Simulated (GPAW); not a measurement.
# CdSe: what the settings do to the optical spectrum, part 2 of 2

Settings are changed, step by step, from a base run on CdSe.

GPAW 26.7.0; DFT, PBE, plane-wave PAW (GPAW data sets), scalar-relativistic, RPA, optical limit.

So far, electronic dielectric constant ε∞, mean over x, y and z (by symmetry where fewer were run): step 4 (dielectric function, RPA) 9.45.

**8. Scissors of 1.6 eV**

Contents of df.py:

```python
from gpaw.response.df import DielectricFunction

df = DielectricFunction('full.gpw', frequencies={'type': 'nonlinear', 'domega0': 0.03, 'omega2': 8},
                        ecut=50,
                        eta=0.15,
                        nbands=37,
                        eshift=1.6,
                        txt='df.txt')
for direction in ['x']:
    df.get_dielectric_function(xc='RPA', direction=direction, filename=f'df_{direction}.csv')
```

Started as:

```sh
$ OMP_NUM_THREADS=1 python df.py
```

The log of the run:

```text
Using integrator: PointIntegrator
NonLinearFrequencyDescriptor(from 0.000 to 46.548 eV, 456 points)
Nonperiodic BCs:  [False False False]
Using integrator: PointIntegrator
NonLinearFrequencyDescriptor(from 0.000 to 46.548 eV, 456 points)
Nonperiodic BCs:  [False False False]

Calculating chi0 body with:
    Ground state adapter containing:
    Number of spins: 1
    Number of kpoints: 1000
    Number of irreducible kpoints: 47
    Number of completely occupied states: 9
    Number of partially occupied states: 9

    Linear response parametrization:
    q_c: [0.0, 0.0, 0.0]
[...]
Calculating chi0 optical extensions with:
    Ground state adapter containing:
    Number of spins: 1
    Number of kpoints: 1000
    Number of irreducible kpoints: 47
    Number of completely occupied states: 9
    Number of partially occupied states: 9

    Linear response parametrization:
    Number of frequency points: 456
    Planewave cutoff: 50.0
    Number of bands: 37
    Number of planewaves: 59
    Broadening (eta): 0.15
Integrating chi0 head and wings.

Symmetries of q_c:
    Direct symmetries (Uq -> q): 24
    Indirect symmetries (TUq -> q): 24
In total 48 allowed symmetries.

47 groups of equivalent kpoints. 95.3% reduction.

Integral kind: spectral function wings
```

Run time: 15 s. Hardware: 1 thread of Intel Xeon Platinum 8488C (Sapphire Rapids), shared host; peak memory 0.3 GiB.

Numbers from this step:

* electronic dielectric constant ε∞, mean over x, y and z (by symmetry where fewer were run): 5.880
* main peak of Im epsilon, first axis: 6.833 eV

The Im ε has structure finer than the step of the table below, so its rows give means over 0.5 eV, whole bins alone (the curve runs from 0 to 14.0 eV). Peaks (eV: height): base run 0.56: 5.02, 1.42: 3.46, 2.82: 4.96, 3.59: 6.11, 5.22: 7.30, 7.15: 5.56; scissors of 1.6 eV 2.13: 5.15, 3.02: 3.51, 4.42: 5.01, 5.22: 6.17, 6.82: 7.37, 8.77: 5.64.

The runs together. Table of Im ε by photon energy; means over each step:

```
photon energy (eV)  base run  scissors of 1.6 eV
               0.5      3.13              0.0488
               1.0      1.25               0.128
               1.5      2.51               0.385
               2.0      2.30                2.93
               2.5      3.28                1.59
               3.0      4.47                2.50
               3.5      5.86                2.24
               4.0      4.56                2.97
               4.5      4.93                4.49
               5.0      5.95                5.70
               5.5      6.94                4.85
               6.0      4.90                4.93
               6.5      4.06                5.50
               7.0      5.25                7.13
               7.5      4.57                5.50
               8.0      3.91                3.91
               8.5      2.63                5.21
               9.0      1.89                4.80
               9.5      1.53                4.30
              10.0      1.33                2.83
              10.5      1.34                2.08
              11.0      1.19                1.60
              11.5      1.19                1.41
              12.0     0.919                1.36
              12.5     0.810                1.24
              13.0     0.736                1.25
              13.5     0.721               0.990
```

ε∞ goes from 9.45 to 5.88, at about the same cost with the bands' step included (this step alone took 15 s, against 10 s).

**9. Scissors of 2 eV**

Edit df.py of step 8 so:

```diff
@@ -6,3 +6,3 @@
                         nbands=37,
-                        eshift=1.6,
+                        eshift=2.0,
                         txt='df.txt')
```

Started as:

```sh
$ OMP_NUM_THREADS=1 python df.py
```

The log of the run:

```text
Using integrator: PointIntegrator
NonLinearFrequencyDescriptor(from 0.000 to 46.548 eV, 456 points)
Nonperiodic BCs:  [False False False]
Using integrator: PointIntegrator
NonLinearFrequencyDescriptor(from 0.000 to 46.548 eV, 456 points)
Nonperiodic BCs:  [False False False]

Calculating chi0 body with:
    Ground state adapter containing:
    Number of spins: 1
    Number of kpoints: 1000
    Number of irreducible kpoints: 47
    Number of completely occupied states: 9
    Number of partially occupied states: 9

    Linear response parametrization:
    q_c: [0.0, 0.0, 0.0]
[...]
Calculating chi0 optical extensions with:
    Ground state adapter containing:
    Number of spins: 1
    Number of kpoints: 1000
    Number of irreducible kpoints: 47
    Number of completely occupied states: 9
    Number of partially occupied states: 9

    Linear response parametrization:
    Number of frequency points: 456
    Planewave cutoff: 50.0
    Number of bands: 37
    Number of planewaves: 59
    Broadening (eta): 0.15
Integrating chi0 head and wings.

Symmetries of q_c:
    Direct symmetries (Uq -> q): 24
    Indirect symmetries (TUq -> q): 24
In total 48 allowed symmetries.

47 groups of equivalent kpoints. 95.3% reduction.

Integral kind: spectral function wings
```

Wall time 15 s (1 thread); peak memory 0.3 GiB.

Numbers from this step:

| Quantity | Value |
| --- | --- |
| electronic dielectric constant ε∞, mean over x, y and z (by symmetry where fewer were run) | 5.516 |
| main peak of Im epsilon, first axis | 7.234 eV |

The Im ε has structure finer than the step of the table below, so its rows give means over 0.25 eV, whole bins alone (the curve runs from 0 to 14.0 eV). Peaks (eV: height): base run 0.556: 5.02, 1.417: 3.46, 2.819: 4.96, 3.594: 6.11, 5.221: 7.30, 7.153: 5.56; scissors of 2 eV 2.547: 5.23, 3.426: 3.48, 5.615: 6.19, 7.210: 7.37, 9.153: 5.63.

The runs together. Im ε against photon energy; means over each step:

```
photon energy (eV)  base run  scissors of 2 eV
              0.25      1.07            0.0154
              0.50      4.06            0.0320
              0.75      2.18            0.0512
              1.00      1.03            0.0754
              1.25      2.06             0.109
              1.50      2.74             0.160
              1.75      1.99             0.255
              2.00      2.32             0.480
              2.25      2.69              1.33
              2.50      3.00              4.24
              2.75      4.55              2.31
              3.00      4.29              1.13
              3.25      5.10              2.14
              3.50      5.99              2.80
              3.75      5.32              2.06
              4.00      4.45              2.38
              4.25      4.69              2.75
              4.50      4.99              3.07
              4.75      4.71              4.59
              5.00      5.96              4.35
              5.25      7.22              5.16
              5.50      6.93              6.07
              5.75      6.23              5.39
              6.00      4.91              4.51
              6.25      3.76              4.75
              6.50      3.91              5.04
              6.75      4.98              4.78
              7.00      5.24              6.04
              7.25      5.16              7.29
              7.50      4.40              7.00
              7.75      4.63              6.32
              8.00      3.93              4.98
              8.25      2.96              3.83
              8.50      2.67              3.96
              8.75      2.26              5.02
              9.00      1.88              5.33
              9.25      1.62              5.23
              9.50      1.52              4.48
              9.75      1.46              4.73
             10.00      1.32              4.02
             10.25      1.29              3.05
             10.50      1.36              2.73
             10.75      1.27              2.34
             11.00      1.16              1.93
             11.25      1.23              1.67
             11.50      1.21              1.57
             11.75      1.03              1.51
             12.00     0.921              1.36
             12.25     0.841              1.32
             12.50     0.838              1.40
             12.75     0.713              1.31
             13.00     0.742              1.19
             13.25     0.748              1.26
             13.50     0.705              1.24
             13.75     0.771              1.07
```

ε∞ goes from 9.45 to 5.52, at about the same cost with the bands' step included (this step alone took 15 s, against 10 s).

**10. The ladder**

Times include the step that made the bands; memory is that of the last step alone.

Times are for 1 thread of Intel Xeon Platinum 8488C (Sapphire Rapids), shared host. The runs compared:

```
no.                       run  electronic dielectric constant ε∞, mean over x, y and z (by symmetry where fewer were run)  time  memory (GiB)
  1  dielectric function, RPA                                                                                       9.450  72 s           0.3
  2        scissors of 0.4 eV                                                                                       7.851  73 s           0.3
  3        scissors of 0.8 eV                                                                                       6.952  73 s           0.3
  4        scissors of 1.2 eV                                                                                       6.339  77 s           0.3
  5        scissors of 1.6 eV                                                                                       5.880  77 s           0.3
  6          scissors of 2 eV                                                                                       5.516  78 s           0.3
```

**11. Outcome**

| Item | Value |
| --- | --- |
| electronic dielectric constant ε∞, mean over x, y and z (by symmetry where fewer were run) (RPA) | 9.45 |

What this shows: ε∞ moves most in “scissors of 2 eV” (-42 %), “scissors of 1.6 eV” (-38 %) and “scissors of 1.2 eV” (-33 %). On the mesh the gap is 0.54 eV and the least direct gap 0.54 eV. Across the runs of step 10 the electronic dielectric constant ε∞, mean over x, y and z (by symmetry where fewer were run) runs from 5.52 (scissors of 2 eV) to 9.45 (dielectric function, RPA). Excitons and phonon-assisted transitions are missing; PBE gaps are as a rule too small, which pulls the onset down and ε∞ up. In this version of GPAW the matrix elements of the optical limit are incomplete, which can lower ε − 1 by up to a tenth where first-row anions or d states rule, and shift it by more in d metals. In the base run the sum runs over mesh points 0.18 Å⁻¹ apart with no interpolation, so peaks are partly noise of the mesh; over so small a direct gap single mesh points weigh heavily, so ε∞, n and their changes from run to run can be far off.

[Machine, clock and banner lines and Python warnings are left out of the logs.]

[Logs are printed without paths, hosts, clocks, repeated set-up lines and the standing remarks that a program may print on its own settings, such as how far it seeks lower states.]

[Hosts, paths, dates, database ids (printed as entryN), source tags and the programs' standing remarks are cut or masked in the printed files.]
